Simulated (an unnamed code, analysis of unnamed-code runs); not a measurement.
**Al2O3 (R-3c): V_Al, q = −1**

Wanted: the geometry of V_Al at charge −1 in Al2O3 (R-3c), and the states that it brings. We take a cell of 80 host atoms with 1 Al taken out.

Method: plane-wave PAW DFT, PBE; relaxation and single points of a defect supercell at fixed charge in a uniform background, in the unnamed code.

## Step 1: Set-up

The cell holds 79 atoms: 31 Al and 48 O. Its edges and angles: a = 10.361 Å, b = 10.361 Å, c = 10.361 Å, α = 55.3°, β = 55.3°, γ = 55.3°. It derives from Al2O3 (space group R-3c). Nearest the centre at fractional (0.426, 0.426, 0.426): O25 at 1.87 Å, O48 at 1.87 Å, O19 at 1.87 Å, O17 at 1.99 Å, O46 at 1.99 Å, O24 at 1.99 Å, Al1 at 2.68 Å, Al32 at 2.82 Å. The cell carries charge −1.

Coordinates:

```xyz
79
Lattice="4.8079 2.7758 8.7484 -4.8079 2.7758 8.7484 0.0000 -5.5517 8.7484" Properties=species:S:1:pos:R:3 pbc="T T T"
Al    0.0000    0.0000    8.5020
Al    0.0000    0.0000    1.9407
Al    0.0000    0.0000    4.6206
O     0.9320   -1.3879    5.4678
O     1.6680    0.1132    7.6549
O    -1.6680   -0.1132    5.4678
O     0.7360    1.5011    5.4678
O    -0.7360   -1.5011    7.6549
O    -0.9320    1.3879    7.6549
Al    0.0000   -2.7758   12.8762
Al    0.0000   -2.7758   15.5562
Al    0.0000   -2.7758    6.3149
Al    0.0000   -2.7758    8.9948
O     0.9320   -4.1637    9.8420
O     1.6680   -2.6626   12.0291
O    -1.6680   -2.8890    9.8420
O     0.7360   -1.2747    9.8420
O    -0.7360   -4.2769   12.0291
O    -0.9320   -1.3879   12.0291
Al   -2.4039    1.3879   12.8762
Al   -2.4039    1.3879   15.5562
Al   -2.4039    1.3879    6.3149
Al   -2.4039    1.3879    8.9948
O    -1.4719    0.0000    9.8420
O    -0.7360    1.5011   12.0291
O    -4.0719    1.2747    9.8420
O    -1.6680    2.8890    9.8420
O    -3.1399   -0.1132   12.0291
O    -3.3360    2.7758   12.0291
Al   -2.4039   -1.3879   17.2504
Al   -2.4039   -1.3879   19.9304
Al   -2.4039   -1.3879   10.6891
Al   -2.4039   -1.3879   13.3691
O    -1.4719   -2.7758   14.2162
O    -0.7360   -1.2747   16.4033
O    -4.0719   -1.5011   14.2162
O    -1.6680    0.1132   14.2162
O    -3.1399   -2.8890   16.4033
O    -3.3360    0.0000   16.4033
Al    2.4039    1.3879   12.8762
Al    2.4039    1.3879   15.5562
Al    2.4039    1.3879    6.3149
Al    2.4039    1.3879    8.9948
O     3.3360    0.0000    9.8420
O     4.0719    1.5011   12.0291
O     0.7360    1.2747    9.8420
O     3.1399    2.8890    9.8420
O     1.6680   -0.1132   12.0291
O     1.4719    2.7758   12.0291
Al    2.4039   -1.3879   17.2504
Al    2.4039   -1.3879   19.9304
Al    2.4039   -1.3879   10.6891
Al    2.4039   -1.3879   13.3691
O     3.3360   -2.7758   14.2162
O     4.0719   -1.2747   16.4033
O     0.7360   -1.5011   14.2162
O     3.1399    0.1132   14.2162
O     1.6680   -2.8890   16.4033
O     1.4719    0.0000   16.4033
Al    0.0000    2.7758   17.2504
Al    0.0000    2.7758   19.9304
Al    0.0000    2.7758   10.6891
Al    0.0000    2.7758   13.3691
O     0.9320    1.3879   14.2162
O     1.6680    2.8890   16.4033
O    -1.6680    2.6626   14.2162
O     0.7360    4.2769   14.2162
O    -0.7360    1.2747   16.4033
O    -0.9320    4.1637   16.4033
Al    0.0000    0.0000   21.6246
Al    0.0000    0.0000   24.3046
Al    0.0000    0.0000   15.0633
Al    0.0000    0.0000   17.7433
O     0.9320   -1.3879   18.5904
O     1.6680    0.1132   20.7775
O    -1.6680   -0.1132   18.5904
O     0.7360    1.5011   18.5904
O    -0.7360   -1.5011   20.7775
O    -0.9320    1.3879   20.7775
```

Screening for the image-charge correction: ε∞ = (3.29, 3.29, 3.26), ε0 = (9.66, 9.66, 11.75), from a response run on this crystal (DFPT, PBEsol) at that run's own cell.

The cell's shortest repeat is 9.6 Å.

Spin is on, and the cell's moment is fixed at 2 μB.

## Step 2: Relaxing the atoms, PBE

Each atom starts 0.05 Å or so off its site in a random direction: a symmetric start keeps its symmetry, and would miss off-centre moves and Jahn–Teller distortions. Forces are taken at the zone centre alone. The cell holds 1 electron more than the neutral one, with a uniform background that keeps it neutral on the whole. The moment is locked at 2 μB to get this spin state; other moments, where tried, are runs of their own.

Contents of qm1_M2.relax_smeared/input.yaml:

```yaml
crystal:
  lattice:
    - [2.40394176, 1.38791642, 4.3742071]
    - [-2.40394176, 1.38791642, 4.3742071]
    - [0.0, -2.77583285, 4.3742071]
  atoms:
    - { symbol: Al, position: [0.64788771, 0.64788771, 0.64788771] }
    - { symbol: Al, position: [0.85211229, 0.85211229, 0.85211229] }
    - { symbol: Al, position: [0.14788771, 0.14788771, 0.14788771] }
    - { symbol: Al, position: [0.35211229, 0.35211229, 0.35211229] }
    - { symbol: O, position: [0.44385086, 0.05614914, 0.75] }
    - { symbol: O, position: [0.94385086, 0.25, 0.55614914] }
    - { symbol: O, position: [0.05614914, 0.75, 0.44385086] }
    - { symbol: O, position: [0.75, 0.44385086, 0.05614914] }
    - { symbol: O, position: [0.25, 0.55614914, 0.94385086] }
    - { symbol: O, position: [0.55614914, 0.94385086, 0.25] }
  supercell: [2, 2, 2]
  defects: [{ vacancy: 1 }]
total_charge: -1
basis:
  ecutwfc: 420
  xc_grid: 2
hamiltonian:
  xc: pbe
  pseudopotentials: { kind: paw, paw: { folder: soft_1 } }
kpoints:
  mp_grid: { grid: [1, 1, 1] }
magnetization:
  spin_polarized: true
  initial_magnetization: 2
  spin_locking: { lock_magnetization: hard }
scf:
  occupations: { method: fermi_dirac, width: 0.01 }
  max_iter: 80
output:
  forces: true
  charged_corrections: { epsilon: [3.29, 3.29, 3.26], static_epsilon: [9.66, 9.66, 11.75] }
relax:
  f_tol: 0.01
  max_steps: 80
  random_displacement: { amplitude: 0.05, seed: 9087 }
checkpoint:
  write: "../qm1_M2.relax_smeared.run"
  compress: false
  write_wavefunctions: true
  write_every: 100000
```

Command:

```bash
dft run input.yaml --threads 4 --pin off --max-ram 7536MiB --backend cpu --events-out ev --progress --plain --runs-dir out
```

Numbers of over 12 decimals in the logs are rounded to 6 here.

The log of the run:

```text
[... repeated set-up lines and file paths are left out, and long positions are rounded to six places ...]
Engine: dft, aarch64-unknown-linux-gnu
Pseudopotentials: kind: paw
Pseudopotential: Al, paw, valence charge 3, recommended cutoff 420 eV (normal), soft_1/Al.paw
Pseudopotential: O, paw, valence charge 6, recommended cutoff 420 eV (normal), soft_1/O.paw
Functional definition: PBE
  parameter kappa = 0.804
  parameter beta = 0.066725
  exchange = pbe_x(kappa = kappa, mu = beta*pi^2/3)
  correlation = pbe_c(beta = beta)
Crystal: 79 atoms, lattice volume = 700.532 Å³
Basis set: ecut = 420 eV, 13721 PW (Γ), exchange–correlation on 144×144×144 points (8 copies of the dense FFT grid, shifted against one another)
Bands: 271, of which v1, the nominal top of the filled ones, is band 191 counted from 1 (190 counted from 0)
Symmetry: 1 space group operations
k-points: 1
Non-local potential: Al, projectors of the file, l = 0: 2, l = 1: 2, l = 2: 1
Non-local potential: O, projectors of the file, l = 0: 2, l = 1: 2, l = 2: 1
PAW form: soft (Blöchl's): semilocal exchange-correlation on the pseudo side does not see the compensation charge
PAW one-centre angular grid: Al, 110 points (default); XC on 64 Gauss nodes
PAW one-centre angular grid: O, 110 points (default); XC on 64 Gauss nodes
Initial density: superposition of atomic densities (chi_scale 0.1, normalization cell, long waves kept (reshape's long-wave potential 0.25 eV rms))
Starting moments: Σ|m| = 2 μB on 79 of 79 sites
Initial wavefunctions: pseudopotential atomic-orbital guess
Functional: x = pbe(κ = 0.804, μ = 0.219515), c = pbe(β = 0.066725)
SCF iter   1: F=—  HF=-44020.692322 eV  |F-HF|=—  |Δ(HF+E_count)|=         —  Δρ=6.34e-2 (↑6.10e-2 ↓6.34e-2)  dr2=9.85e1  dr2_m=1.14e0  M=2.000 μB ∫|m|=2.035 μB  β_m=0.30  ethr=3.10e-3  ⟨swp⟩=6.0  Hψ=2306  notcnv=0  defer=105
preconditioner: auto → Resta (q_TF=auto, 2.466 Å⁻¹)  ε∞=3.4  [insulator: Δε(μ)=0.055 eV  Ē_g=17.741 eV  σ=0.010 eV  W_gap=0.88  n_scr=174 (ndim 8)  ℏωp=27.4 eV  f_vac=0.000  D(μ)=11.32/eV (n_scr^D=58)  ε∞_Penn≈3.4]
spin=Collinear: Resta preconditioning applied to the charge; magnetization (m = ρ↑ − ρ↓) channel mixes plain (no charge-response kernel on spin).
SCF iter   2: F=—  HF=-44001.663325 eV  |F-HF|=—  |Δ(HF+E_count)|=    1.90e1  Δρ=3.73e-2 (↑2.97e-2 ↓3.73e-2)  dr2=2.86e1  dr2_m=1.02e0  M=2.000 μB ∫|m|=2.070 μB  β_m=0.41  ethr=3.10e-3  ⟨swp⟩=2.5  Hψ=997  notcnv=0  defer=146
SCF iter   3: F=—  HF=-43999.395582 eV  |F-HF|=—  |Δ(HF+E_count)|=    2.27e0  Δρ=4.16e-2 (↑1.78e-2 ↓4.16e-2)  dr2=2.22e1  dr2_m=1.60e0  M=2.000 μB ∫|m|=2.210 μB  β_m=0.35  ethr=3.10e-3  ⟨swp⟩=4.5  Hψ=992  notcnv=0  defer=146
SCF iter   4: F=—  HF=-43996.537081 eV  |F-HF|=—  |Δ(HF+E_count)|=    2.86e0  Δρ=2.24e-2 (↑1.18e-2 ↓2.24e-2)  dr2=5.16e0  dr2_m=5.66e-1  M=2.000 μB ∫|m|=2.120 μB  β_m=0.60  ethr=3.10e-3  ⟨swp⟩=2.5  Hψ=925  notcnv=0  defer=149
SCF iter   5: F=—  HF=-43997.239065 eV  |F-HF|=—  |Δ(HF+E_count)|=   7.02e-1  Δρ=3.11e-2 (↑8.08e-3 ↓3.11e-2)  dr2=1.11e1  dr2_m=1.17e0  M=2.000 μB ∫|m|=2.198 μB  β_m=0.47  ethr=1.35e-3  ⟨swp⟩=2.5  Hψ=837  notcnv=0  defer=149
SCF iter   6: F=—  HF=-43996.868911 eV  |F-HF|=—  |Δ(HF+E_count)|=   3.70e-1  Δρ=2.77e-2 (↑4.37e-3 ↓2.77e-2)  dr2=8.11e0  dr2_m=1.04e0  M=2.000 μB ∫|m|=2.210 μB  β_m=0.35  ethr=1.35e-3  ⟨swp⟩=2.5  Hψ=821  notcnv=0  defer=146
SCF iter   7: F=—  HF=-43996.332988 eV  |F-HF|=—  |Δ(HF+E_count)|=   5.36e-1  Δρ=2.02e-2 (↑2.01e-3 ↓2.02e-2)  dr2=4.05e0  dr2_m=6.05e-1  M=2.000 μB ∫|m|=2.167 μB  β_m=0.68  ethr=1.35e-3  ⟨swp⟩=2.0  Hψ=517  notcnv=0  defer=146
SCF iter   8: F=—  HF=-43996.356652 eV  |F-HF|=—  |Δ(HF+E_count)|=   2.37e-2  Δρ=1.42e-2 (↑1.83e-3 ↓1.42e-2)  dr2=2.08e0  dr2_m=2.96e-1  M=2.000 μB ∫|m|=2.168 μB  β_m=0.49  ethr=1.06e-3  ⟨swp⟩=2.0  Hψ=534  notcnv=0  defer=146
SCF iter   9: F=—  HF=-43996.310991 eV  |F-HF|=—  |Δ(HF+E_count)|=   4.57e-2  Δρ=1.55e-2 (↑8.60e-4 ↓1.55e-2)  dr2=2.30e0  dr2_m=3.76e-1  M=2.000 μB ∫|m|=2.165 μB  β_m=0.35  ethr=5.46e-4  ⟨swp⟩=2.0  Hψ=517  notcnv=0  defer=146
SCF iter  10: F=—  HF=-43996.259788 eV  |F-HF|=—  |Δ(HF+E_count)|=   5.12e-2  Δρ=9.85e-3 (↑4.53e-4 ↓9.85e-3)  dr2=8.35e-1  dr2_m=1.57e-1  M=2.000 μB ∫|m|=2.143 μB  β_m=0.27  ethr=5.46e-4  ⟨swp⟩=1.0  Hψ=396  notcnv=0  defer=146
SCF iter  11: F=—  HF=-43996.235033 eV  |F-HF|=—  |Δ(HF+E_count)|=   2.48e-2  Δρ=5.61e-3 (↑7.18e-4 ↓5.61e-3)  dr2=2.55e-1  dr2_m=5.46e-2  M=2.000 μB ∫|m|=2.140 μB  β_m=0.26  ethr=2.18e-4  ⟨swp⟩=1.0  Hψ=396  notcnv=0  defer=146
SCF iter  12: F=—  HF=-43996.227293 eV  |F-HF|=—  |Δ(HF+E_count)|=   7.74e-3  Δρ=3.52e-3 (↑6.48e-4 ↓3.52e-3)  dr2=1.15e-1  dr2_m=1.93e-2  M=2.000 μB ∫|m|=2.135 μB  β_m=0.51  ethr=6.69e-5  ⟨swp⟩=2.0  Hψ=638  notcnv=0  defer=146
SCF iter  13: F=—  HF=-43996.240189 eV  |F-HF|=—  |Δ(HF+E_count)|=   1.29e-2  Δρ=7.37e-3 (↑2.83e-4 ↓7.37e-3)  dr2=4.98e-1  dr2_m=8.54e-2  M=2.000 μB ∫|m|=2.145 μB  β_m=0.43  ethr=3.00e-5  ⟨swp⟩=2.0  Hψ=703  notcnv=0  defer=146  recentre
SCF iter  14: F=—  HF=-43996.230714 eV  |F-HF|=—  |Δ(HF+E_count)|=   9.48e-3  Δρ=3.91e-3 (↑2.22e-4 ↓3.91e-3)  dr2=1.54e-1  dr2_m=2.40e-2  M=2.000 μB ∫|m|=2.139 μB  β_m=0.42  ethr=3.00e-5  ⟨swp⟩=2.5  Hψ=571  notcnv=0  defer=146
SCF iter  15: F=—  HF=-43996.227184 eV  |F-HF|=—  |Δ(HF+E_count)|=   3.53e-3  Δρ=6.24e-4 (↑1.75e-4 ↓6.24e-4)  dr2=3.56e-3  dr2_m=5.94e-4  M=2.000 μB ∫|m|=2.138 μB  β_m=0.47  ethr=3.00e-5  ⟨swp⟩=1.0  Hψ=396  notcnv=0  defer=146
SCF iter  16: F=—  HF=-43996.227362 eV  |F-HF|=—  |Δ(HF+E_count)|=   1.78e-4  Δρ=9.10e-4 (↑7.28e-5 ↓9.10e-4)  dr2=7.76e-3  dr2_m=1.34e-3  M=2.000 μB ∫|m|=2.138 μB  β_m=0.47  ethr=9.33e-7  ⟨swp⟩=2.0  Hψ=554  notcnv=0  defer=146
SCF iter  17: F=—  HF=-43996.227321 eV  |F-HF|=—  |Δ(HF+E_count)|=   4.14e-5  Δρ=6.05e-4 (↑4.26e-5 ↓6.05e-4)  dr2=3.50e-3  dr2_m=5.76e-4  M=2.000 μB ∫|m|=2.139 μB  β_m=0.45  ethr=9.33e-7  ⟨swp⟩=1.0  Hψ=396  notcnv=0  defer=146
SCF iter  18: F=—  HF=-43996.227257 eV  |F-HF|=—  |Δ(HF+E_count)|=   6.38e-5  Δρ=4.14e-4 (↑1.45e-5 ↓4.14e-4)  dr2=1.66e-3  dr2_m=2.76e-4  M=2.000 μB ∫|m|=2.138 μB  β_m=0.72  ethr=9.17e-7  ⟨swp⟩=1.0  Hψ=396  notcnv=0  defer=146
SCF iter  19: F=—  HF=-43996.227798 eV  |F-HF|=—  |Δ(HF+E_count)|=   5.41e-4  Δρ=3.16e-4 (↑1.96e-5 ↓3.16e-4)  dr2=9.78e-4  dr2_m=1.50e-4  M=2.000 μB ∫|m|=2.139 μB  β_m=0.47  ethr=4.34e-7  ⟨swp⟩=1.0  Hψ=542  notcnv=0  defer=146
SCF iter  20: F=—  HF=-43996.227777 eV  |F-HF|=—  |Δ(HF+E_count)|=   2.15e-5  Δρ=1.11e-4 (↑7.04e-6 ↓1.11e-4)  dr2=1.18e-4  dr2_m=1.95e-5  M=2.000 μB ∫|m|=2.138 μB  β_m=0.38  ethr=2.56e-7  ⟨swp⟩=1.5  Hψ=397  notcnv=0  defer=146
[...]
relax step   7: F+E_penalty+E_count = -44000.24568380 eV  Δ(F+E_penalty+E_count) = -7.612e-4 eV  max|allowed force component| = 2.167e-2 eV/Å  Δτ_max = 0.0059 Å  (13 SCF iters, dr2 threshold 1.83e-7 eV, accepted)
SCF iter   1: F=—  HF=-44000.245248 eV  |F-HF|=—  |Δ(HF+E_count)|=         —  Δρ=1.34e-4 (↑5.49e-5 ↓1.34e-4)  dr2=1.77e-4  dr2_m=3.00e-5  M=2.000 μB ∫|m|=2.167 μB  β_m=0.30  ethr=1.59e-5  ⟨swp⟩=4.0  Hψ=888  notcnv=0  defer=150
SCF iter   2: F=—  HF=-44000.245247 eV  |F-HF|=—  |Δ(HF+E_count)|=   9.43e-7  Δρ=1.68e-4 (↑4.64e-5 ↓1.68e-4)  dr2=3.74e-4  dr2_m=3.75e-5  M=2.000 μB ∫|m|=2.167 μB  β_m=0.30  ethr=4.65e-8  ⟨swp⟩=2.5  Hψ=774  notcnv=0  defer=150
SCF iter   3: F=—  HF=-44000.245242 eV  |F-HF|=—  |Δ(HF+E_count)|=   5.38e-6  Δρ=1.02e-4 (↑3.39e-5 ↓1.02e-4)  dr2=1.00e-4  dr2_m=1.79e-5  M=2.000 μB ∫|m|=2.167 μB  β_m=0.32  ethr=4.65e-8  ⟨swp⟩=2.0  Hψ=398  notcnv=0  defer=150
SCF iter   4: F=—  HF=-44000.245233 eV  |F-HF|=—  |Δ(HF+E_count)|=   8.11e-6  Δρ=4.97e-5 (↑1.46e-5 ↓4.97e-5)  dr2=2.41e-5  dr2_m=4.26e-6  M=2.000 μB ∫|m|=2.167 μB  β_m=0.31  ethr=2.63e-8  ⟨swp⟩=1.5  Hψ=393  notcnv=0  defer=150
SCF iter   5: F=—  HF=-44000.245772 eV  |F-HF|=—  |Δ(HF+E_count)|=   5.38e-4  Δρ=3.74e-5 (↑7.32e-6 ↓3.74e-5)  dr2=1.55e-5  dr2_m=1.95e-6  M=2.000 μB ∫|m|=2.167 μB  β_m=0.23  ethr=6.30e-9  ⟨swp⟩=2.0  Hψ=477  notcnv=0  defer=150
SCF iter   6: F=—  HF=-44000.245771 eV  |F-HF|=—  |Δ(HF+E_count)|=   5.02e-7  Δρ=6.39e-6 (↑5.59e-6 ↓6.39e-6)  dr2=6.14e-7  dr2_m=5.68e-8  M=2.000 μB ∫|m|=2.167 μB  β_m=0.39  ethr=4.05e-9  ⟨swp⟩=1.0  Hψ=392  notcnv=0  defer=150
SCF iter   7: F=—  HF=-44000.245771 eV  |F-HF|=—  |Δ(HF+E_count)|=   3.54e-8  Δρ=4.12e-6 (↑2.09e-6 ↓4.12e-6)  dr2=2.00e-7  dr2_m=2.23e-8  M=2.000 μB ∫|m|=2.167 μB  β_m=0.44  ethr=1.61e-10  ⟨swp⟩=2.0  Hψ=686  notcnv=0  defer=150
iter 8 did not close the SCF: its close was put off for a magnetic moment that had not settled (scf_convergence_deferred on its scf_iter line)
SCF iter   8: F=-44000.245771 eV  HF=-44000.245771 eV  |F-HF|=6.59e-8  |Δ(HF+E_count)|=   6.11e-9  Δρ=2.92e-6 (↑5.58e-7 ↓2.92e-6)  dr2=8.83e-8  dr2_m=1.30e-8  M=2.000 μB ∫|m|=2.167 μB  β_m=0.42  ethr=2.62e-11  ⟨swp⟩=3.0  Hψ=1225  notcnv=0
SCF iter   9: F=—  HF=-44000.245771 eV  |F-HF|=—  |Δ(HF+E_count)|=   2.34e-9  Δρ=3.36e-6 (↑4.36e-7 ↓3.36e-6)  dr2=1.15e-7  dr2_m=1.74e-8  M=2.000 μB ∫|m|=2.167 μB  β_m=0.31  ethr=2.31e-11  ⟨swp⟩=2.0  Hψ=395  notcnv=0  defer=150
SCF iter  10: F=-44000.245771 eV  HF=-44000.245771 eV  |F-HF|=5.18e-9  |Δ(HF+E_count)|=   3.03e-9  Δρ=9.44e-7 (↑3.02e-7 ↓9.44e-7)  dr2=8.88e-9  dr2_m=1.56e-9  M=2.000 μB ∫|m|=2.167 μB  ethr=2.31e-11  ⟨swp⟩=1.5  Hψ=943  notcnv=0
SCF 8 converged in 10 iterations: F = -44000.245771 eV  dr2 = 8.88e-9
relax step   8: F+E_penalty+E_count = -44000.24577130 eV  Δ(F+E_penalty+E_count) = -8.750e-5 eV  max|allowed force component| = 8.987e-3 eV/Å  Δτ_max = 0.0015 Å  (10 SCF iters, accepted)
NSCF: frozen V_eff on 1 k-points
the band table was solved once a step of the walk had ended and its energy, with any forces and stress, was formed, with the checks that follow a solve (2669 applications of the Hamiltonian). They found nothing against the state; [...]
SCF converged after 10 iterations
Stability checked in part: among states of this total moment the steps that led to this state did not find it unstable. No probe was made; neither looks for a lower state of another moment (fixed_total_moment; see scf.lower_state_search)
Magnetization: 2.0000 μB (192.0000 up, 190.0000 down)
Absolute magnetization: 2.1684 μB (∫|ρ↑−ρ↓|, with the PAW one-centre terms)
Spin contamination: 0.0039 ħ² per cell (⟨S²⟩ above its minimum at these occupations)
Per-site moments (μB) at R_I (Å): [(-0.000710738, 0.774745), (-0.000151496, 0.770963), (-2.760883794281891e-5, 0.771405), [... 76 left out ...]
Free energy (F): -44000.245771 eV
Harris-Foulkes:  -44000.245771 eV  (|F-HF|=5.18e-9)
Internal energy: -44000.245601 eV  (E = F + TS)
E sigma→0 (E₀):  -44000.245686 eV
Entropy (-TS):   -0.000170 eV (-0.002 meV/atom)
Fermi energy:    7.517890 (↑ 10.122488, ↓ 7.517890) eV
--- Per-component energies (eV) ---
  E_band       = 306.214610
  E_kinetic    = 9073.560929
  E_local      = -16181.506190  (includes V_loc(G=0)·N_el)
  E_nonlocal   = 2798.921062
  E_hartree    = 6123.127962
  E_xc         = -4692.877055
  E_vxc        = -5409.301625  (∫ρ·V_xc dr)
  E_paw        = -22388.862450  (= ΣΔE_a)
  E_vpaw       = -2221.753381  (= ΣTr[D̂ρ^β])
  E_aug_tail   = 0.037919  (compensation charges beyond the density's cutoff)
  E_ewald      = -18732.647778
  E_smearing   = -0.000170  (= −TS)
  E_closure    = -0.000000  (closes the sum)
  E_deformation_potential = -17.783957  (in the stress; not in F)
  Σ components = -44000.245771   (vs F -44000.245771, Δ=0.00e0)
--- Forces (eV/Å), atoms counted from 1 ---
  atom   1  Al    -0.00123507     0.00033898     0.00802682
  atom   2  Al    -0.00009076    -0.00016624     0.00023109
  [... 14 atoms left out ...]
  atom  17  O      0.00142420     0.00231928    -0.00066502
  [... 1 atom left out ...]
  atom  19  O      0.00291776    -0.00165831     0.00324680
  [... 4 atoms left out ...]
  atom  24  O     -0.00086543    -0.00214801    -0.00237847
  atom  25  O     -0.00271915    -0.00118448     0.00414418
  [... 6 atoms left out ...]
  atom  32  Al     0.00092016     0.00891068    -0.00898737
  [... 13 atoms left out ...]
  atom  46  O     -0.00181343     0.00091436    -0.00197059
  [... 1 atom left out ...]
  atom  48  O      0.00054300     0.00251840     0.00360178
  [... 3 atoms left out ...]
  atom  52  Al    -0.00521018    -0.00377836    -0.00584041
  [... 9 atoms left out ...]
  atom  62  Al     0.00781138    -0.00463482    -0.00884673
  [... 17 atoms left out ...]
  max |Σ_I F_I| component: 2.82e-5 eV/Å
--- Charged-cell corrections in eV (Makov–Payne, q = -1.000 e, ε = [9.660, 9.660, 11.750]) ---
  F (periodic)     = -44000.245771  (uncorrected; the corrections below are reported, never added to it)
  E_corr1          = +0.227064  (monopole, q²α_M/2ε̄L, of the cell on which ε is isotropic)
  F Makov-Payne    = -44000.018707  (F + E_corr1; no measured alignment; for a localised charge, not one spread in a band: unchecked)
  no potential alignment in this run, which stands beside a crystal: run the host's input off dft write-host-input, and read the two finished runs by dft place-levels (neither reads a slab, a wire or a sheet, whose cell leaves a vacuum)
--- Band table (eV) ---
  k-point 0 ↑: bands = ["-11.9864", "-11.0720", "-11.0313", "-10.9796", [... 263 left out ...] "20.0070", "20.0070", "20.0283", "20.1551"]
  k-point 0 ↓: bands = ["-11.9503", "-11.0225", "-11.0180", "-10.9573", [... 263 left out ...] "20.0228", "20.0228", "20.0552", "20.1653"]
--- Relaxed structure (8 steps of the walk, 8 accepted, 0 SCFs on fresh bases) ---
  F+E_penalty+E_count = -44000.24577130 eV   max|allowed force component| = 8.987e-3 eV/Å
  atoms:
    - { symbol: Al, position: [0.330654, 0.330835, 0.330584] }
    - { symbol: Al, position: [0.073876, 0.074062, 0.073806] }
    [... 14 atoms left out ...]
    - { symbol: O, position: [0.369910, 0.208962, 0.532944] }
    [... 1 atom left out ...]
    - { symbol: O, position: [0.259761, 0.476558, 0.642982] }
    [... 4 atoms left out ...]
    - { symbol: O, position: [0.208794, 0.533203, 0.369848] }
    - { symbol: O, position: [0.476370, 0.643225, 0.259696] }
    [... 6 atoms left out ...]
    - { symbol: Al, position: [0.087576, 0.568928, 0.564363] }
    [... 13 atoms left out ...]
    - { symbol: O, position: [0.533013, 0.370109, 0.208717] }
    [... 1 atom left out ...]
    - { symbol: O, position: [0.643038, 0.259954, 0.476306] }
    [... 3 atoms left out ...]
    - { symbol: Al, position: [0.564403, 0.087787, 0.568657] }
    [... 9 atoms left out ...]
    - { symbol: Al, position: [0.568731, 0.564622, 0.087511] }
    [... 17 atoms left out ...]
```

It took 88 s on 4 threads of Arm Neoverse V2, shared host; peak memory 1.4 GiB.

Relaxation path:

```tsv
step	energy less that of the first step (eV)	largest force component (eV/Å)
1	0.0000	3.5292
2	-2.7043	2.3125
3	-3.9637	0.3168
4	-4.0006	0.2054
5	-4.0141	0.0959
6	-4.0171	0.0360
7	-4.0179	0.0217
8	-4.0180	0.0090
```

The atoms that moved most (Å, from the sites as typed, ahead of the random displacement):

```tsv
atom	dx	dy	dz	length
O19	-0.109	-0.139	0.036	0.180
O48	0.175	-0.025	0.036	0.180
O25	-0.065	0.164	0.036	0.180
Al1	0.000	0.000	0.176	0.176
O17	0.039	-0.078	-0.117	0.146
O46	0.048	0.073	-0.116	0.145
O24	-0.087	0.005	-0.116	0.145
Al52	-0.112	0.040	-0.010	0.119
```

The largest force component ends at 0.0090 eV/Å, within the tolerance of 0.01 eV/Å. The energy fell by 4.02 eV, counted from the randomly displaced start.

The atoms nearest to the centre after the run:

```tsv
atom	distance (Å)
O48	2.048
O19	2.049
O25	2.050
O17	2.132
O46	2.133
O24	2.133
Al1	2.503
Al52	2.705
Al32	2.707
Al62	2.707
```

(Part 1 of 2 ends here.)

[Logs are printed without paths, hosts, clocks, repeated set-up lines and the standing remarks that a program may print on its own settings, such as how far it seeks lower states.]

[Hosts, paths, dates, database ids (printed as entryN), source tags and the programs' standing remarks are cut or masked in the printed files.]

[A defect's name tells the site on which it was built; relaxed atoms can leave that site.]

[For some hosts the program warned that the k-mesh of the response run may be too coarse for force constants and the static dielectric constant; such warnings are not shown here.]
